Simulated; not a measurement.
# The self-interstitial Al_i (6-fold void) in SrAl2S4 (Cccm) at charge +3

Aim: the structure, spin and electronic states of Al_i (6-fold void) in SrAl2S4 (Cccm) with charge +3. The model is a cell of 56 host atoms with 1 Al put in.

Main program and level: unnamed code; plane-wave PAW DFT, PBEsol and LDA; relaxation and single points of a defect supercell at fixed charge in a uniform background.

This is a report of a sequence of runs, with most program output left out.

**1. Starting point**

The cell holds 57 atoms: 8 Sr, 17 Al and 32 S. Cell: a = 14.695 Å, b = 11.978 Å, c = 11.937 Å, α = 75.8°, β = 52.2°, γ = 52.0°. It derives from SrAl2S4 (space group Cccm). Nearest the centre at fractional (0.356, 0.370, 0.130): Al57 at 0.00 Å, S49 at 2.93 Å, S33 at 2.94 Å, Sr5 at 2.97 Å, Sr8 at 2.97 Å, S37 at 3.02 Å, S54 at 3.07 Å, S51 at 3.18 Å. The cell carries charge +3.

Screening for the image-charge correction: ε∞ = (5.15, 4.65, 4.64), ε0 = (9.32, 8.46, 7.92), from a response run on this crystal (DFPT, PBEsol) at that run's own cell.

The cell's shortest repeat is 11.8 Å.

**2. Relaxation, PBEsol**

Each atom starts 0.05 Å or so off its site in a random direction. Forces are taken at one point at (¼, ¼, ¼). The cell holds 3 electrons fewer than the neutral one, with a uniform background that keeps it neutral on the whole.

File qp3.relax/input.yaml:

```yaml
crystal:
  lattice:
    - [0.0, 10.36681709, 10.41477452]
    - [5.91708563, 0.0, 10.41477452]
    - [5.91708563, 10.36681709, 0.0]
  atoms:
    - { symbol: Sr, position: [0.375, 0.875, 0.125] }
    - { symbol: Sr, position: [0.375, 0.875, 0.625] }
    - { symbol: Sr, position: [0.875, 0.375, 0.125] }
    - { symbol: Sr, position: [0.875, 0.375, 0.625] }
    - { symbol: Sr, position: [0.125, 0.625, 0.375] }
    - { symbol: Sr, position: [0.125, 0.625, 0.875] }
    - { symbol: Sr, position: [0.625, 0.125, 0.375] }
    - { symbol: Sr, position: [0.625, 0.125, 0.875] }
[... 44 atom lines left out ...]
    - { symbol: S, position: [0.41743096, 0.41743096, 0.33256904] }
    - { symbol: S, position: [0.41743096, 0.41743096, 0.83256904] }
    - { symbol: S, position: [0.91743096, 0.91743096, 0.33256904] }
    - { symbol: S, position: [0.91743096, 0.91743096, 0.83256904] }
  supercell: [1, 1, 1]
  defects:
    - { interstitial: { symbol: Al, position: [0.356364, 0.370336, 0.129664] } }
total_charge: 3
basis:
  ecutwfc: 420
  xc_grid: 2
hamiltonian:
  xc: pbesol
kpoints:
  mp_grid: { grid: [1, 1, 1], shift: [0.25, 0.25, 0.25] }
scf:
  occupations: { method: fixed }
  max_iter: 60
output:
  forces: true
  charged_corrections: { epsilon: [5.15, 4.65, 4.64], static_epsilon: [9.32, 8.46, 7.92] }
relax:
  f_tol: 0.02
  max_steps: 80
  random_displacement: { amplitude: 0.05, seed: 1319 }
checkpoint:
  write: "../qp3.relax.run"
  compress: false
  write_wavefunctions: true
  write_every: 100000
```

On the command line:

```
dft run input.yaml --threads 4 --pin off --max-ram 7536MiB --backend cpu --events-out ev --progress --plain --runs-dir out
```

It took 2.1 min on 4 threads of Arm Neoverse V1, shared host; peak memory 1.9 GiB.

The steps of the relaxation:

| step | energy less that of the first step (eV) | largest force component (eV/Å) |
| --- | --- | --- |
| 1 | 0.0000 | 1.9690 |
| 2 | -1.4219 | 1.0602 |
| 3 | -2.5683 | 0.8186 |
| 4 | -2.9269 | 0.4959 |
| 5 | -3.1488 | 0.3117 |
| 6 | -3.3033 | 0.2157 |
| 7 | -3.4547 | 0.2214 |
| 8 | -3.5256 | 0.3783 |
| 9 | -3.6029 | 0.1474 |
| 10 | -3.6169 | 0.1558 |
| 11 | -3.6330 | 0.0409 |
| 12 | -3.6348 | 0.0146 |

The atoms that moved most (Å, from the sites as typed, ahead of the random displacement, the mean shift of all atoms taken out):

| atom | dx | dy | dz | length |
| --- | --- | --- | --- | --- |
| Al57 | 0.001 | 0.143 | -1.240 | 1.248 |
| S51 | 0.293 | -0.582 | -0.075 | 0.656 |
| S49 | -0.298 | 0.578 | -0.073 | 0.654 |
| Sr8 | -0.384 | -0.031 | 0.192 | 0.431 |
| Sr5 | 0.381 | 0.029 | 0.191 | 0.428 |
| Al21 | -0.053 | -0.165 | -0.251 | 0.305 |
| Al17 | 0.053 | 0.157 | -0.253 | 0.303 |
| Al18 | -0.079 | -0.186 | 0.076 | 0.216 |

The largest force component ends at 0.0146 eV/Å, within the tolerance of 0.02 eV/Å. The energy fell by 3.63 eV, counted from the randomly displaced start.

Neighbours of Al57 at the end:

| atom | distance (Å) |
| --- | --- |
| S33 | 2.268 |
| S37 | 2.269 |
| S49 | 2.391 |
| S51 | 2.393 |
| Al17 | 2.968 |
| Al21 | 2.971 |
| Sr5 | 3.735 |
| Sr8 | 3.739 |
| S54 | 3.747 |
| S53 | 3.753 |

**3. Single point on the relaxed structure**

Defect states can disperse in a cell of this size, so the energy is taken again at a 2×2×2 shifted mesh, on the relaxed structure. This run also reports how far each state near the gap is spread.

The sampling is now a 2×2×2 shifted mesh.

File qp3.point/input.yaml:

```yaml
crystal:
  checkpoint: "../qp3.relax.run"
  host: checkpoint
total_charge: 3
basis:
  ecutwfc: 420
  xc_grid: 2
hamiltonian:
  xc: pbesol
kpoints:
  mp_grid: { grid: [2, 2, 2], shift: [0.5, 0.5, 0.5] }
scf:
  occupations: { method: fermi_dirac, width: 0.01 }
  max_iter: 60
output:
  forces: true
  eigenvalues: true
  charged_corrections:
    epsilon: [5.15, 4.65, 4.64]
    static_epsilon: [9.32, 8.46, 7.92]
    defect_position: [0.356364, 0.370336, 0.129664]
  eigenstates: { localisation: true }
  populations: true
  band_densities: [{ bands: [v1, v1] }, { bands: [c1, c1] }]
  write_density: true
  write_potential: true
  volumetric_format: npy
checkpoint:
  read: "../qp3.relax.run"
  write: "../qp3.point.run"
  compress: false
  write_wavefunctions: false
  write_every: 100000
```

Elapsed: 83 s, on 4 threads; peak memory 4.8 GiB; 5.3 min of CPU time.

Under PBEsol at a 2×2×2 shifted mesh the largest force component on this structure is 0.04 eV/Å.

From eigenstates.tsv, first k-point; energies on the run's zero. The participation number counts the atoms that a state is spread over, of 57; bands count from 0.

| spin | band | energy (eV) | occupation | participation | largest share on | share |
| --- | --- | --- | --- | --- | --- | --- |
| both | 154 | 4.269 | 2.00 | 29.4 | S39 | 0.06 |
| both | 155 | 4.311 | 2.00 | 23.9 | S45 | 0.07 |
| both | 156 | 4.397 | 2.00 | 26.5 | S26 | 0.08 |
| both | 157 | 4.435 | 2.00 | 30.1 | S35 | 0.06 |
| both | 158 | 4.482 | 2.00 | 30.8 | S35 | 0.06 |
| both | 159 | 4.678 | 2.00 | 19.7 | S25 | 0.07 |
| both | 160 | 6.659 | 0.00 | 6.0 | Al57 | 0.37 |
| both | 161 | 7.947 | 0.00 | 14.8 | Al57 | 0.16 |
| both | 162 | 8.286 | 0.00 | 23.2 | Al57 | 0.14 |
| both | 163 | 8.426 | 0.00 | 34.2 | Al57 | 0.05 |
| both | 164 | 8.560 | 0.00 | 40.0 | Al21 | 0.06 |

Under PBEsol at the first k-point of a 2×2×2 shifted mesh, the highest filled state is spread over 20 of 57 atoms, and the lowest empty one, 1.98 eV above it, is spread over 6 of 57 atoms.

Löwdin populations of the atoms near the centre, and their excess over far atoms of the same element, which can also hold differences between inequivalent host sites (the log counts sites from 0):

| atom | distance from the centre (Å) | electrons | excess |
| --- | --- | --- | --- |
| Al57 | 1.25 | 2.398 | -0.037 |
| S49 | 2.32 | 6.367 | -0.172 |
| S51 | 2.57 | 6.368 | -0.171 |
| S54 | 3.01 | 6.542 | 0.003 |
| S33 | 3.11 | 6.388 | -0.151 |
| S37 | 3.19 | 6.387 | -0.151 |
| S53 | 3.24 | 6.542 | 0.003 |
| S25 | 3.31 | 6.560 | 0.021 |

Smooth density of the highest filled band in the ab plane at fractional z = 0.130, through the centre, with atoms of Sr and Al and S within 0.45 Å of it.

Values in units of 1e-2 Å⁻³, 13 rows by 16 columns, each cell a mean:
```
0.0 0.1 0.2 0.3 0.1 0.0 0.0 0.0 0.0 0.0 0.0 0.0 0.0 0.0 0.0 0.0
0.0 0.0 0.1 0.1 0.0 0.1 0.1 0.0 0.0 0.0 0.0 0.0 0.0 0.0 0.0 0.0
0.0 0.0 0.2 0.8 0.3 0.1 0.1 0.0 0.0 0.0 0.0 0.0 0.1 0.0 0.0 0.0
0.0 0.0 0.1 1.1 1.1 1.4 0.2 0.1 0.3 0.1 0.0 0.2 0.4 0.1 0.0 0.0
0.0 0.0 0.0 0.2 1.0 3.6 1.1 0.2 1.4 0.9 0.2 0.1 0.8 0.5 0.0 0.0
0.0 0.1 0.3 0.1 0.1 0.8 0.7 0.1 0.9 1.3 1.2 0.2 0.1 0.3 0.1 0.0
0.0 0.0 0.1 0.2 0.0 0.0 0.1 0.0 0.1 0.5 0.8 0.5 0.0 0.0 0.0 0.0
0.0 0.0 0.0 0.0 0.0 0.0 0.0 0.0 0.0 0.0 0.1 0.1 0.0 0.1 0.1 0.0
0.0 0.0 0.0 0.0 0.0 0.0 0.0 0.0 0.0 0.0 0.2 0.2 0.1 0.0 0.1 0.0
0.1 0.0 0.0 0.0 0.0 0.0 0.0 0.0 0.0 0.0 0.2 1.0 0.6 0.4 0.0 0.1
1.2 0.6 0.1 0.0 0.1 0.0 0.0 0.0 0.1 0.1 0.0 0.4 0.8 3.1 0.5 0.2
1.5 1.8 0.7 0.1 0.1 0.1 0.0 0.0 0.1 0.1 0.0 0.0 0.2 1.9 1.0 0.1
0.2 0.6 1.2 0.5 0.0 0.0 0.0 0.0 0.0 0.0 0.0 0.0 0.0 0.1 0.2 0.0
```
Columns run along a (14.7 Å), rows up along b (12.0 Å). Atoms in or near the plane, at fractional coordinates: Sr at (0.38, 0.86), Sr at (0.86, 0.38), Al at (0.12, 0.88), Al at (0.61, 0.38), Al at (0.12, 0.36), Al at (0.62, 0.88), S at (0.32, 0.68), S at (0.82, 0.18), S at (0.09, 0.09), S at (0.58, 0.58), S at (0.13, 0.53), S at (0.53, 0.13).

Smooth density of the lowest empty band in the ab plane at fractional z = 0.130, through the centre, with atoms of Sr and Al and S within 0.45 Å of it.

Ten steps, logarithmic in the rise over the least value, from '0' (0.00 Å⁻³) to '9' (0.22 Å⁻³), each cell a mean:
```
00000000000000000000000246654311000000000
00000000000000000000000124655321000000000
00000000000000000000000001344321000000000
00000000000000000000000000112210000000000
00000000000000000000000000000000000000000
00000000000000000000000000000112210000000
11000000000000000000000000000112332000111
32200000000000000000000000000000111100122
44431011000000000000000000000000001000123
44553133100000000000000000000000011100123
34555235410010000000000000000000001100012
23343235530122210000000000000000000000001
12221035531455432100000000000000000000000
00110134422577654210000000000000000000000
00000023203689986531000000000000000000000
00000013312689998652100000000000000000000
00000002220367899864100000000000000000000
00000000122135688863100000000000000000000
00000000001221356641233100000000000000000
00000001222123212213566420000000000000000
00011000124432321014677530000000000000000
00000100013442122223565321100000000000000
00000010001222101111222144421100000000000
00000000000111100000000245543210000000000
```
Columns run along a (14.7 Å), rows up along b (12.0 Å). Atoms in or near the plane, at fractional coordinates: Sr at (0.38, 0.86), Sr at (0.86, 0.38), Al at (0.12, 0.88), Al at (0.61, 0.38), Al at (0.12, 0.36), Al at (0.62, 0.88), S at (0.32, 0.68), S at (0.82, 0.18), S at (0.09, 0.09), S at (0.58, 0.58), S at (0.13, 0.53), S at (0.53, 0.13).

Valence density in the ab plane at fractional z = 0.130, through the centre, with atoms of Sr and Al and S within 0.45 Å of it. It is the smooth field of the valence electrons, not physical close to the nuclei.

Ten even steps from '0' (0.0 e/Å³) to '9' (2.6 e/Å³), each cell a mean:
```
00001221100012100000000000000000000000000
00000010000137852000000000000000000000000
00000000000028988300000000000000000000000
00000000000003889830000000000000000000000
00000001111100268741000000001111000000000
00000000123321012221000000001122210000000
00000000124433100000000000000123432000000
00000000013433310000011110000012443200000
00000000001234421000023432100001233210000
00012221000012221000013433310000011110000
00013443100000000000001333431000000000000
00012444310000000000000134431000000000000
00001234321000000000000012211001244200000
00000112221000000000000000110001489951000
00000001111000000000000000000000169696100
00000000000000000000000000000000026999410
00000000111000000000000000001111001255310
00000001122111000000000000001233210001100
00000000123332100011211000000134332100000
11211000013443210012333210000023334200000
12443200001344310001343431000001344310000
02333421000123310000134442000000112210000
01233342000001110000012332100000000000000
00123432100000000000001111100000000000000
```
Columns run along a (14.7 Å), rows up along b (12.0 Å). Atoms in or near the plane, at fractional coordinates: Sr at (0.38, 0.86), Sr at (0.86, 0.38), Al at (0.12, 0.88), Al at (0.61, 0.38), Al at (0.12, 0.36), Al at (0.62, 0.88), S at (0.32, 0.68), S at (0.82, 0.18), S at (0.09, 0.09), S at (0.58, 0.58), S at (0.13, 0.53), S at (0.53, 0.13).

**4. Single point on the relaxed structure, LDA**

LDA on the same structure is run to see how far the result rests on the functional, though not on the errors that semilocal functionals share; the sampling changes too, to one point at (¼, ¼, ¼), so differences hold both changes. This run also reports how far each state near the gap is spread.

The sampling is now one point at (¼, ¼, ¼).

qp3.lda/input.yaml, as its differences from qp3.point/input.yaml of step 3:

```diff
@@ -8,5 +8,5 @@
 hamiltonian:
-  xc: pbesol
+  xc: lda
 kpoints:
-  mp_grid: { grid: [2, 2, 2], shift: [0.5, 0.5, 0.5] }
+  mp_grid: { grid: [1, 1, 1], shift: [0.25, 0.25, 0.25] }
 scf:
@@ -28,4 +28,3 @@
 checkpoint:
-  read: "../qp3.relax.run"
-  write: "../qp3.point.run"
+  write: "../qp3.lda.run"
   compress: false
```

Elapsed: 23 s, on 4 threads; peak memory 1.7 GiB.

Under LDA at one point at (¼, ¼, ¼) the largest force component on this structure is 0.15 eV/Å, so it isn't at rest in these settings.

Under LDA at one point at (¼, ¼, ¼), the highest filled state is spread over 20 of 57 atoms, and the lowest empty one, 1.91 eV above it, is spread over 6 of 57 atoms.

Smooth density of the highest filled band in the ab plane at fractional z = 0.130, through the centre, with atoms of Sr and Al and S within 0.45 Å of it.

Ten even steps from '0' (0.000 Å⁻³) to '9' (0.069 Å⁻³), each cell a mean:
```
00000001100000000000000000000000000000000
00000000000000000000000000000000000000000
00000000000000000000000000000000000000000
00000000000000000000000000000000000000000
00000001210000000000000000000000000000000
00000001242000000000000000000000000000000
00000000134102100000000000000000000000000
00000000011016730000122100000000000000000
00000000000016962000025410000000000000000
00000000000001442100013410000000000000000
00000000000000011000000100221000000000000
00000000000000000000000000232000000000000
00000000000000000000000000011000000000000
00000000000000000000000000000000000000000
00000000000000000000000000000000000000000
00000000000000000000000000000000000000000
00000000000000000000000000011100000000000
00000000000000000000000000001331000000000
00000000000000000000000000000232022100000
22100000000000000000000000000010047510000
25520000000000000000000000000000038831000
13530110000000000000000000000000003431000
00110242100000000000000000000000000010000
00000133200000000000000000000000000000000
```
Columns run along a (14.7 Å), rows up along b (12.0 Å). Atoms in or near the plane, at fractional coordinates: Sr at (0.38, 0.86), Sr at (0.86, 0.38), Al at (0.12, 0.88), Al at (0.61, 0.38), Al at (0.12, 0.36), Al at (0.62, 0.88), S at (0.32, 0.68), S at (0.82, 0.18), S at (0.09, 0.09), S at (0.58, 0.58), S at (0.13, 0.53), S at (0.53, 0.13).

From the caveats of place-levels on the PBEsol run of this state at a 2×2×2 shifted mesh, each cut to its opening words:

- charge +3: it parts from the run at its places by a charge that spreads by about 2.2 Å along one vector (1.6 Å or more is wide), by its potential at epsilon [5.15, 4.65, [...]
- charge +3: its alignment with the host at atomic sites is doubtful: the mean over the far sites moves by -0.1166 eV from their farther parts to their nearer, more than [...]
- charge +3: its displacements don't fall off away from the defect: farther atoms stand 0.082 Å off the host's places

**5. Summary of results**

```
charge                                                                  : +3
total moment                                                            : none, the run has no spin polarisation
energy gained in the first finished relaxation of this state as set up  : 3.63 eV, from the start as set up
largest displacement from the places given at the start (PBEsol)        : 1.25 Å
neighbours of Al57 (PBEsol)                                             : S 2.27, S 2.27, S 2.39, S 2.39, Al 2.97, Al 2.97 Å
highest filled state at the first k-point (PBEsol, 2×2×2 shifted mesh)  : spread over 20 of 57 atoms
lowest empty state at the first k-point (PBEsol, 2×2×2 shifted mesh)    : 1.98 eV above it, spread over 6 of 57 atoms
highest filled state at the first k-point (LDA, one point at (¼, ¼, ¼)) : spread over 20 of 57 atoms
lowest empty state at the first k-point (LDA, one point at (¼, ¼, ¼))   : 1.91 eV above it, spread over 6 of 57 atoms
```

**Reading.** At charge +3 the cell relaxes by 3.63 eV from its start (a figure that depends in part on that start) in its first finished relaxation; after the last one (PBEsol) atoms stand up to 1.25 Å from the places given at the start; at the first k-point (PBEsol, 2×2×2 shifted mesh) the highest filled state is spread over 20 of 57 atoms and the lowest empty one lies 1.98 eV above it. place-levels (PBEsol) holds charge +3 at 0 μB, and puts (+3/+2) at 0.49 eV above the valence top, with a gap of 3.80 eV. The energy fell by 3.635 eV from the randomly displaced start; against the sites as typed, Al57 ends farthest off, by 1.25 Å, once the mean shift is taken out. Al57 ends 1.25 Å from where it was put, so the defect's name tells the start alone. Against a neutral run at the same places, place-levels reads the difference in charge as wide (2.19 Å where it is widest against the cell, wide from 1.60 Å); the carrier so read can be that of either run. Limits (PBEsol results): PBEsol makes the gap too small and tends to spread out bound carriers.

[Logs are printed without paths, hosts, clocks, repeated set-up lines and the standing remarks that a program may print on its own settings, such as how far it seeks lower states.]

[Hosts, paths, dates, database ids (printed as entryN), source tags and the programs' standing remarks are cut or masked in the printed files.]

[A defect's name tells the site on which it was built; relaxed atoms can leave that site.]

[For some hosts the program warned that the k-mesh of the response run may be too coarse for force constants and the static dielectric constant; such warnings are not shown here.]
